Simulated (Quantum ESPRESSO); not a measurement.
## Mn3AlC: parallel and opposed starts

Aim: find out which collinear order of Mn3AlC costs least.

Method: PBE; plane waves with SSSP 1.3 efficiency PBE potentials, no spin-orbit coupling, in Quantum ESPRESSO 7.5.

## 1. Starting point

It takes space group Pm-3m (No. 221, cubic). Conventional cell: a = 3.961 Å, b = 3.961 Å, c = 3.961 Å, α = 90.00°, β = 90.00°, γ = 90.00°. Mn has 2 C at 1.98 Å and 8 Mn at 2.80 Å and 4 Al at 2.80 Å nearest. Nearest to Al lie 12 Mn at 2.80 Å. C has 6 Mn at 1.98 Å nearest. Farther neighbours are not listed.

The cell comes from Materials Project 2023-11-01, a database of computed structures, and need not be the stable phase.

The settings of this session are cheaper than careful work needs (see the inputs), so it shows what such settings give, not the properties of the crystal.

## 2. Start 1: ferro +++

The signs are those of the starting moments on the seeded atoms, the atoms that are given a moment.

The input, pw.in:

```
&CONTROL
  calculation = 'scf'
  prefix = 'pwscf'
  outdir = './tmp'
  pseudo_dir = './pseudo'
  disk_io = 'nowf'
/
&SYSTEM
  ibrav = 0
  celldm(1) = 8
  nat = 5
  ntyp = 3
  ecutwfc = 65
  ecutrho = 780
  nbnd = 41
  occupations = 'smearing'
  smearing = 'mv'
  degauss = 0.03674932
  nspin = 2
  starting_magnetization(1) = 0.2333
  starting_magnetization(2) = 0
  starting_magnetization(3) = 0
/
&ELECTRONS
  conv_thr = 1d-08
  electron_maxstep = 150
  mixing_beta = 0.3
/
ATOMIC_SPECIES
Mn     54.9380 mn_pbe_v1.5.uspp.F.UPF
Al     26.9815 Al.pbe-n-kjpaw_psl.1.0.0.UPF
C      12.0110 C.pbe-n-kjpaw_psl.1.0.0.UPF
CELL_PARAMETERS alat
   0.9355910100610    0.0000000000000    0.0000000000000
   0.0000000000000    0.9355910100610    0.0000000000000
   0.0000000000000    0.0000000000000    0.9355910100610
ATOMIC_POSITIONS crystal
Mn      0.0000000000    0.5000000000    0.5000000000
Mn      0.5000000000    0.5000000000    0.0000000000
Mn      0.5000000000    0.0000000000    0.5000000000
Al      0.0000000000    0.0000000000    0.0000000000
C       0.5000000000    0.5000000000    0.5000000000
K_POINTS automatic
8 8 8 0 0 0
```

Started as:

```console
$ OMP_NUM_THREADS=1 mpirun -n 2 pw.x -nk 2 -in pw.in > pw.out
```

Output:

```text
Program PWSCF v.7.5 starts

     file Al.pbe-n-kjpaw_psl.1.0.0.UPF: wavefunction(s)  3S 3P renormalized
     file C.pbe-n-kjpaw_psl.1.0.0.UPF: wavefunction(s)  2S 2P renormalized
     Message from routine setup:
     using ibrav=0 with symmetry is DISCOURAGED, use correct ibrav instead

     K-points division:     npool     =       2
     Subspace diagonalization in iterative solution of the eigenvalue problem:

     G-vector sticks info
     --------------------
     sticks:   dense  smooth     PW     G-vecs:    dense   smooth      PW
     Sum        3489    1153    349               154275    29423    4801

     Using Slab Decomposition

     bravais-lattice index     =            0
     lattice parameter (alat)  =       8.0000  a.u.
     unit-cell volume          =     419.3031 (a.u.)^3
     number of atoms/cell      =            5
     number of atomic types    =            3
     number of electrons       =        52.00
     number of Kohn-Sham states=           41
     kinetic-energy cutoff     =      65.0000  Ry
     charge density cutoff     =     780.0000  Ry
     scf convergence threshold =      1.0E-08
     mixing beta               =       0.3000
     number of iterations used =            8  plain     mixing
     Exchange-correlation= SLA  PW   PBX  PBC
                           (   1   4   3   4   0   0   0)

     celldm(1)=   8.000000  celldm(2)=   0.000000  celldm(3)=   0.000000
     celldm(4)=   0.000000  celldm(5)=   0.000000  celldm(6)=   0.000000

     crystal axes: (cart. coord. in units of alat)
               a(1) = (   0.935591   0.000000   0.000000 )
               a(2) = (   0.000000   0.935591   0.000000 )
               a(3) = (   0.000000   0.000000   0.935591 )

     reciprocal axes: (cart. coord. in units 2 pi/alat)
               b(1) = (  1.068843  0.000000  0.000000 )
               b(2) = (  0.000000  1.068843  0.000000 )
               b(3) = (  0.000000  0.000000  1.068843 )

     PseudoPot. # 1 for Mn read from file:
     mn_pbe_v1.5.uspp.F.UPF
     Pseudo is Ultrasoft + core correction, Zval = 15.0
     Generated by new atomic code, or converted to UPF format
     Using radial grid of  859 points,  6 beta functions with:
                l(1) =   0
                l(2) =   0
                l(3) =   1
                l(4) =   1
                l(5) =   2
                l(6) =   2
     Q(r) pseudized with  8 coefficients,  rinner =    0.950   0.950   0.950
                                                       0.950   0.950

     PseudoPot. # 2 for Al read from file:
     Al.pbe-n-kjpaw_psl.1.0.0.UPF
     Pseudo is Projector augmented-wave + core cor, Zval =  3.0
     Generated using "atomic" code by A. Dal Corso  v.5.1
     Shape of augmentation charge: PSQ
     Using radial grid of 1135 points,  6 beta functions with:
                l(1) =   0
                l(2) =   0
                l(3) =   1
                l(4) =   1
                l(5) =   2
                l(6) =   2
     Q(r) pseudized with 0 coefficients

     PseudoPot. # 3 for C  read from file:
     C.pbe-n-kjpaw_psl.1.0.0.UPF
     Pseudo is Projector augmented-wave + core cor, Zval =  4.0
     Generated using "atomic" code by A. Dal Corso  v.5.1
     Shape of augmentation charge: PSQ
     Using radial grid of 1073 points,  4 beta functions with:
                l(1) =   0
                l(2) =   0
                l(3) =   1
                l(4) =   1
     Q(r) pseudized with 0 coefficients

     atomic species   valence    mass     pseudopotential
     Mn               15.00    54.93800     Mn( 1.00)
     Al                3.00    26.98150     Al( 1.00)
     C                 4.00    12.01100     C ( 1.00)

     Starting magnetic structure
     atomic species   magnetization
     Mn              0.233
     Al              0.000
     C               0.000

     48 Sym. Ops., with inversion, found

   Cartesian axes

     site n.     atom                  positions (alat units)
         1        Mn     tau(   1) = (   0.0000000   0.4677955   0.4677955  )
         2        Mn     tau(   2) = (   0.4677955   0.4677955   0.0000000  )
         3        Mn     tau(   3) = (   0.4677955   0.0000000   0.4677955  )
         4        Al     tau(   4) = (   0.0000000   0.0000000   0.0000000  )
         5        C      tau(   5) = (   0.4677955   0.4677955   0.4677955  )

     number of k points=    35  Marzari-Vanderbilt smearing, width (Ry)=  0.0367
                       cart. coord. in units 2pi/alat
        k(    1) = (   0.0000000   0.0000000   0.0000000), wk =   0.0019531
        k(    2) = (   0.0000000   0.0000000   0.1336054), wk =   0.0117188
        k(    3) = (   0.0000000   0.0000000   0.2672108), wk =   0.0117188
        k(    4) = (   0.0000000   0.0000000   0.4008162), wk =   0.0117188
        k(    5) = (   0.0000000   0.0000000  -0.5344216), wk =   0.0058594
        [... 30 further k-points ...]

     Dense  grid:   154275 G-vectors     FFT dimensions: (  72,  72,  72)

     Smooth grid:    29423 G-vectors     FFT dimensions: (  40,  40,  40)

     Check: negative core charge=   -0.000014
     Generating pointlists ...
     new r_m :   0.1930 (alat units)  1.5437 (a.u.) for type    1
     new r_m :   0.2729 (alat units)  2.1832 (a.u.) for type    2
     new r_m :   0.1930 (alat units)  1.5437 (a.u.) for type    3

     Initial potential from superposition of free atoms

     starting charge      50.4974, renormalised to      52.0000
     Starting wfcs are   47 randomized atomic wfcs
     Checking if some PAW data can be deallocated...

     Self-consistent Calculation

     iteration #  1     ecut=    65.00 Ry     beta= 0.30
     Davidson diagonalization with overlap
     ethr =  1.00E-02,  avg # of iterations =  3.8

     total energy              =    -689.79541829 Ry
     estimated scf accuracy    <       6.68112471 Ry

     total magnetization       =     5.65 Bohr mag/cell
     absolute magnetization    =     6.14 Bohr mag/cell

     iteration #  2     ecut=    65.00 Ry     beta= 0.30
     Davidson diagonalization with overlap
     ethr =  1.00E-02,  avg # of iterations =  2.2

     total energy              =    -691.34260942 Ry
     estimated scf accuracy    <       1.84899781 Ry

     total magnetization       =     7.32 Bohr mag/cell
     absolute magnetization    =     8.15 Bohr mag/cell

     iteration #  3     ecut=    65.00 Ry     beta= 0.30
     Davidson diagonalization with overlap
     ethr =  3.56E-03,  avg # of iterations =  1.2

     total energy              =    -691.60349068 Ry
     estimated scf accuracy    <       0.04055283 Ry

     total magnetization       =     7.42 Bohr mag/cell
     absolute magnetization    =     8.19 Bohr mag/cell

     [... further iterations left out ...]

     iteration # 12     ecut=    65.00 Ry     beta= 0.30
     Davidson diagonalization with overlap
     ethr =  2.94E-09,  avg # of iterations =  2.2

     total energy              =    -691.61702970 Ry
     estimated scf accuracy    <       0.00000053 Ry

     total magnetization       =     6.49 Bohr mag/cell
     absolute magnetization    =     7.44 Bohr mag/cell

     iteration # 13     ecut=    65.00 Ry     beta= 0.30
     Davidson diagonalization with overlap
     ethr =  1.02E-09,  avg # of iterations =  2.5

     total energy              =    -691.61703063 Ry
     estimated scf accuracy    <       0.00000009 Ry

     total magnetization       =     6.48 Bohr mag/cell
     absolute magnetization    =     7.43 Bohr mag/cell

     iteration # 14     ecut=    65.00 Ry     beta= 0.30
     Davidson diagonalization with overlap
     ethr =  1.72E-10,  avg # of iterations =  2.5

     total energy              =    -691.61703067 Ry
     estimated scf accuracy    <       0.00000003 Ry

     total magnetization       =     6.48 Bohr mag/cell
     absolute magnetization    =     7.43 Bohr mag/cell

     iteration # 15     ecut=    65.00 Ry     beta= 0.30
     Davidson diagonalization with overlap
     ethr =  5.18E-11,  avg # of iterations =  1.5

     Magnetic moment per site  (integrated on atomic sphere of radius R)
     atom   1 (R=0.193)  charge= 12.0910  magn=  2.0221
     atom   2 (R=0.193)  charge= 12.0910  magn=  2.0221
     atom   3 (R=0.193)  charge= 12.0910  magn=  2.0221
     atom   4 (R=0.273)  charge=  1.5774  magn= -0.1548
     atom   5 (R=0.193)  charge=  3.0946  magn= -0.1890

     End of self-consistent calculation

     [... lines left out ...]
     the Fermi energy is    13.5841 ev

!    total energy              =    -691.61703068 Ry
     estimated scf accuracy    <          5.0E-09 Ry
     smearing contrib. (-TS)   =      -0.00380986 Ry
     internal energy E=F+TS    =    -691.61322082 Ry

     The total energy is F=E-TS. E is the sum of the following terms:
     one-electron contribution =    -376.79361411 Ry
     hartree contribution      =     211.49878550 Ry
     xc contribution           =     -86.85249540 Ry
     ewald contribution        =    -398.62172382 Ry
     one-center paw contrib.   =     -40.84417298 Ry

     total magnetization       =     6.48 Bohr mag/cell
     absolute magnetization    =     7.43 Bohr mag/cell

     convergence has been achieved in  15 iterations

=------------------------------------------------------------------------------=
   JOB DONE.
=------------------------------------------------------------------------------=
```

The job ended after 2.2 min (2 MPI ranks of Arm Neoverse V2, shared host; peak memory 0.89 GiB).

Spin moment in the atom's sphere by atom:

| atom | spin moment in the atom's sphere (μB) |
| --- | --- |
| Mn1 | 2.02 |
| Mn2 | 2.02 |
| Mn3 | 2.02 |
| Al4 | -0.15 |
| C5 | -0.19 |

Numbers from this step:

```yaml
smearing_term_ts: 0.05184 eV
magnetization: 6.484 μB
absolute_magnetization: 7.431 μB
final_state: ferromagnetic
```

[end of part 1 of 2]

[Logs and program files are shortened in this print: banners, set-up blocks, solver, clock and traceback lines can be left out without a mark of their own.]

[Logs are printed without paths, hosts, clocks, repeated set-up lines and the standing remarks that a program may print on its own settings, such as how far it seeks lower states.]

[Hosts, paths, dates, database ids (printed as entryN), source tags and the programs' standing remarks are cut or masked in the printed files.]

[Where a cell is said to come from a database of computed structures, the database is the Materials Project.]
